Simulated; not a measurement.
## Fe3Ge: parallel and opposed starts

Does Fe3Ge prefer parallel or opposed moments?

Calculated with an electronic-structure code; PBE; plane-wave spin-polarised DFT, collinear, PAW, self-consistent single point; PAW set soft_1.

Most raw output is cut from this account.

### 1. Set-up

The structure is hexagonal, space group P6_3/mmc (No. 194). The conventional cell has a = 5.169 Å, b = 5.169 Å, c = 4.222 Å, α = 90.00°, β = 90.00°, γ = 120.00°. Nearest to Fe lie 8 Fe at 2.50 to 2.67 Å and 4 Ge at 2.58 to 2.61 Å. Ge has 12 Fe at 2.58 to 2.61 Å nearest. Farther neighbours are not listed.

### 2. Order 1, typed as ferro ++++++

The first start has every moment pointing the same way.

The input, input.yaml:

```yaml
crystal:
  lattice:
    - [5.169, 0.0, 0.0]
    - [-2.5845, 4.4764853122, 0.0]
    - [0.0, 0.0, 4.222]
  atoms:
    - { symbol: Fe, position: [0.839, 0.678, 0.25], spin: 2.8 }
    - { symbol: Fe, position: [0.161, 0.839, 0.75], spin: 2.8 }
    - { symbol: Fe, position: [0.322, 0.161, 0.25], spin: 2.8 }
    - { symbol: Fe, position: [0.161, 0.322, 0.75], spin: 2.8 }
    - { symbol: Fe, position: [0.839, 0.161, 0.25], spin: 2.8 }
    - { symbol: Fe, position: [0.678, 0.839, 0.75], spin: 2.8 }
    - { symbol: Ge, position: [0.3333333333, 0.6666666667, 0.25] }
    - { symbol: Ge, position: [0.6666666667, 0.3333333333, 0.75] }
magnetization:
  spin_polarized: true
kpoints:
  mp_grid: { grid: [8, 8, 8] }
hamiltonian:
  xc: pbe
  pseudopotentials: { kind: paw, paw: { folder: soft_1 } }
scf:
  occupations: { method: fermi_dirac, width: 0.05 }
  lower_state_search: "off"
checkpoint:
  write: ground.run
  compress: false
  write_wavefunctions: false
  write_every: 100000
```

On the command line:

```bash
$ dft run input.yaml --threads 8 --pin off --max-ram 15360MiB --backend cpu --events-out ev --progress --plain --runs-dir out
```

It took 9.3 s on 8 threads of Arm Neoverse V2, shared host; peak memory 1 GiB; 63 s of CPU time.

Site moment by atom:

```tsv
atom	site moment (μB)
Fe1	2.21
Fe2	2.21
Fe3	2.21
Fe4	2.21
Fe5	2.21
Fe6	2.21
Ge7	-0.12
Ge8	-0.12
```

The run ends ferromagnetic, with moments up to 2.21 μB.

### 3. Run 2 (antiferro +++−−−)

Opposed moments come next; the k mesh has the same density, so that energies compare.

input.yaml, the sections that differ from step 2:

```yaml
crystal:
  lattice:
    - [5.169, 0.0, 0.0]
    - [-2.5845, 4.4764853122, 0.0]
    - [0.0, 0.0, 4.222]
  atoms:
    - { symbol: Fe, position: [0.839, 0.678, 0.25], spin: 2.8 }
    - { symbol: Fe, position: [0.161, 0.839, 0.75], spin: 2.8 }
    - { symbol: Fe, position: [0.322, 0.161, 0.25], spin: 2.8 }
    - { symbol: Fe, position: [0.161, 0.322, 0.75], spin: -2.8 }
    - { symbol: Fe, position: [0.839, 0.161, 0.25], spin: -2.8 }
    - { symbol: Fe, position: [0.678, 0.839, 0.75], spin: -2.8 }
    - { symbol: Ge, position: [0.3333333333, 0.6666666667, 0.25] }
    - { symbol: Ge, position: [0.6666666667, 0.3333333333, 0.75] }
output:
  write_density: true
  write_potential: true
  elf: true
  volumetric_format: npy
# magnetization, kpoints, hamiltonian, scf, checkpoint: as in step 2
```

Wall time 53 s (8 threads); peak memory 1.5 GiB.

Site moment by atom:

```tsv
atom	site moment (μB)
Fe1	2.03
Fe2	1.92
Fe3	2.03
Fe4	-2.03
Fe5	-1.92
Fe6	-2.03
Ge7	0.00
Ge8	0.00
```

The run ends antiferromagnetic, with moments up to 2.03 μB, 116 meV an atom above the first run in free energy.

Spin density in the ab plane at fractional z = 0.250, with atoms of Fe and Ge within 0.2 Å of it.

Ten even steps from '0' (-3.1 e/Å³) to '9' (3.3 e/Å³), each cell a mean:
```
44444444444444
44444444444455
54444444444565
54444444445896
44444444456985
44444444455654
44444444445444
44444444444444
44445554444444
44456755444323
44569954443003
44578654443124
44555544444444
```
Columns run along a (5.2 Å), rows up along b (5.2 Å). Atoms in or near the plane, at fractional coordinates: Fe at (0.84, 0.68), Fe at (0.32, 0.16), Fe at (0.84, 0.16), Ge at (0.33, 0.67).

Valence density in the ab plane at fractional z = 0.250, with atoms of Fe and Ge within 0.2 Å of it. It is the smooth field of the valence electrons, not physical close to the nuclei.

Ten steps, logarithmic in the rise over the least value, from '_' (0 e/Å³) to '@' (28 e/Å³), each cell a mean:
```
____....____________....____
..________......______..::::
::____..--++==..____..++##**
::__..==%%@@**..__..++%%@@##
____::##@@@@==..__::##@@%%++
____::++**--..____::++**==..
____......________......____
____________________________
..______..----..______..----
::____--##%%**::____::**%%**
::__::##@@@@**..__..**@@@@##
____==##%%##::____--##%%##--
____--++==::______::==++--__
```
Columns run along a (5.2 Å), rows up along b (5.2 Å). Atoms in or near the plane, at fractional coordinates: Fe at (0.84, 0.68), Fe at (0.32, 0.16), Fe at (0.84, 0.16), Ge at (0.33, 0.67).

ELF in the ab plane at fractional z = 0.250, with atoms of Fe and Ge within 0.2 Å of it. It is the smooth field of the valence electrons, not physical close to the nuclei.

Ten even steps from '_' (0.16) to '@' (0.84), each cell a mean:
```
....______::----..______....
__..::--==----====::....____
____--==::....--==::__::==--
__..==::______----__::##@@==
__----__..__::==..__==@@##::
::==--..__::==--__..----::__
::====----==--::..______....
__::====::..__..::........__
____::..____..__..::..__....
____....==**--__....__--**==
__....==@@@@--__..__--@@@@==
..__..**%%==....____==%%++..
::__..::..__..::____..::__..
```
Columns run along a (5.2 Å), rows up along b (5.2 Å). Atoms in or near the plane, at fractional coordinates: Fe at (0.84, 0.68), Fe at (0.32, 0.16), Fe at (0.84, 0.16), Ge at (0.33, 0.67).

### 4. Start 3: antiferro +−+−+−

The density is converged from the given moments; the state reached depends on that start.

input.yaml, the sections that differ from step 3:

```yaml
crystal:
  lattice:
    - [5.169, 0.0, 0.0]
    - [-2.5845, 4.4764853122, 0.0]
    - [0.0, 0.0, 4.222]
  atoms:
    - { symbol: Fe, position: [0.839, 0.678, 0.25], spin: 2.8 }
    - { symbol: Fe, position: [0.161, 0.839, 0.75], spin: -2.8 }
    - { symbol: Fe, position: [0.322, 0.161, 0.25], spin: 2.8 }
    - { symbol: Fe, position: [0.161, 0.322, 0.75], spin: -2.8 }
    - { symbol: Fe, position: [0.839, 0.161, 0.25], spin: 2.8 }
    - { symbol: Fe, position: [0.678, 0.839, 0.75], spin: -2.8 }
    - { symbol: Ge, position: [0.3333333333, 0.6666666667, 0.25] }
    - { symbol: Ge, position: [0.6666666667, 0.3333333333, 0.75] }
# magnetization, kpoints, hamiltonian, scf, checkpoint: as in step 3
# output: removed
```

The job ended after 19 s (8 threads; peak memory 1 GiB).

Site moment by atom:

```tsv
atom	site moment (μB)
Fe1	2.00
Fe2	-2.00
Fe3	2.00
Fe4	-2.00
Fe5	2.00
Fe6	-2.00
Ge7	-0.01
Ge8	0.01
```

The run ends antiferromagnetic, with moments up to 2.00 μB, 104 meV an atom above the first run in free energy.

### 5. Run 4 (antiferro ++−+−−)

A self-consistent run from these starting moments shows which magnetic state they lead to.

input.yaml, the sections that differ from step 4:

```yaml
crystal:
  lattice:
    - [5.169, 0.0, 0.0]
    - [-2.5845, 4.4764853122, 0.0]
    - [0.0, 0.0, 4.222]
  atoms:
    - { symbol: Fe, position: [0.839, 0.678, 0.25], spin: 2.8 }
    - { symbol: Fe, position: [0.161, 0.839, 0.75], spin: 2.8 }
    - { symbol: Fe, position: [0.322, 0.161, 0.25], spin: -2.8 }
    - { symbol: Fe, position: [0.161, 0.322, 0.75], spin: 2.8 }
    - { symbol: Fe, position: [0.839, 0.161, 0.25], spin: -2.8 }
    - { symbol: Fe, position: [0.678, 0.839, 0.75], spin: -2.8 }
    - { symbol: Ge, position: [0.3333333333, 0.6666666667, 0.25] }
    - { symbol: Ge, position: [0.6666666667, 0.3333333333, 0.75] }
# magnetization, kpoints, hamiltonian, scf, checkpoint: as in step 4
```

Run time: 92 s. Hardware: 8 threads; peak memory 2.1 GiB.

The run ends antiferromagnetic, with moments up to 1.90 μB, 143 meV an atom above the first run in free energy.

### 6. Run 5 (ferri +++−+−)

input.yaml, the sections that differ from step 5:

```yaml
crystal:
  lattice:
    - [5.169, 0.0, 0.0]
    - [-2.5845, 4.4764853122, 0.0]
    - [0.0, 0.0, 4.222]
  atoms:
    - { symbol: Fe, position: [0.839, 0.678, 0.25], spin: 2.8 }
    - { symbol: Fe, position: [0.161, 0.839, 0.75], spin: 2.8 }
    - { symbol: Fe, position: [0.322, 0.161, 0.25], spin: 2.8 }
    - { symbol: Fe, position: [0.161, 0.322, 0.75], spin: -2.8 }
    - { symbol: Fe, position: [0.839, 0.161, 0.25], spin: 2.8 }
    - { symbol: Fe, position: [0.678, 0.839, 0.75], spin: -2.8 }
    - { symbol: Ge, position: [0.3333333333, 0.6666666667, 0.25] }
    - { symbol: Ge, position: [0.6666666667, 0.3333333333, 0.75] }
# magnetization, kpoints, hamiltonian, scf, checkpoint: as in step 5
```

Run time: 49 s. Hardware: 8 threads; peak memory 1.5 GiB; 6.4 min of CPU time.

The run ends ferrimagnetic, with moments up to 2.16 μB, 107 meV an atom above the first run in free energy.

### 7. Run 6 (ferri ++−++−)

input.yaml, as its differences from that of step 6:

```diff
@@ -8,4 +8,4 @@
     - { symbol: Fe, position: [0.161, 0.839, 0.75], spin: 2.8 }
-    - { symbol: Fe, position: [0.322, 0.161, 0.25], spin: 2.8 }
-    - { symbol: Fe, position: [0.161, 0.322, 0.75], spin: -2.8 }
+    - { symbol: Fe, position: [0.322, 0.161, 0.25], spin: -2.8 }
+    - { symbol: Fe, position: [0.161, 0.322, 0.75], spin: 2.8 }
     - { symbol: Fe, position: [0.839, 0.161, 0.25], spin: 2.8 }
```

The job ended after 3.6 min (8 threads; peak memory 5.8 GiB).

The run ends ferromagnetic, with moments up to 2.21 μB; some typed moments turned over.

### 8. The states side by side

Lowest of the starts tried; no proof of the ground state; «order kept» is no where a typed moment turned over or fell under 0.15 μB. Ranking, by row:

```tsv
typed order	final state	order kept	energy over the lowest (meV an atom)	energy (meV a magnetic atom)	largest moment (μB)	net moment (μB a cell)	atoms
ferri ++-++-	ferromagnetic	no	0	0	2.206	12.91	8
ferro ++++++	ferromagnetic	yes	0	0	2.206	12.91	8
antiferro +-+-+-	antiferromagnetic	yes	104.1	138.8	2.002	0	8
ferri +++-+-	ferrimagnetic	yes	107.4	143.2	2.164	5.076	8
antiferro +++---	antiferromagnetic	yes	115.7	154.3	2.029	0	8
antiferro ++-+--	antiferromagnetic	yes	143.1	190.8	1.903	0	8
```

### 9. What came out

| Item | Value |
| --- | --- |
| lowest state found | ferromagnetic (typed ferri ++−++−) |
| largest site moment in that state | 2.21 μB |
| net moment a cell in that state | 12.9 μB |
| next state | antiferromagnetic, 139 meV a magnetic atom higher |

What this shows: Of the runs that finished, the ferromagnetic state from the start «ferri ++−++−» lies lowest, with moments up to 2.21 μB, 139 meV a magnetic atom below the next, an antiferromagnetic state. 1 of 6 starts lost or turned typed moments, so their energies belong to the state reached, not the one typed.

Caveats: Only free energies at a smearing of 0.05 eV are compared; with states at the Fermi level the differences shift at zero width. Only 5 distinct end states were reached, which is no proof of the ground state: further patterns and wavevectors are not in the ranking. The cell is a database entry; whether it is the phase that this substance takes at low temperature was not checked, so the results belong to this structure alone. The program's own search for lower states was off in the run that this rests on.

[Logs and program files are shortened in this print: banners, set-up blocks, solver, clock and traceback lines can be left out without a mark of their own.]

[Logs are printed without paths, hosts, clocks, repeated set-up lines and the standing remarks that a program may print on its own settings, such as how far it seeks lower states.]

[Hosts, paths, dates, database ids (printed as entryN), source tags and the programs' standing remarks are cut or masked in the printed files.]

[Where a cell is said to come from a database of computed structures, the database is the Materials Project.]
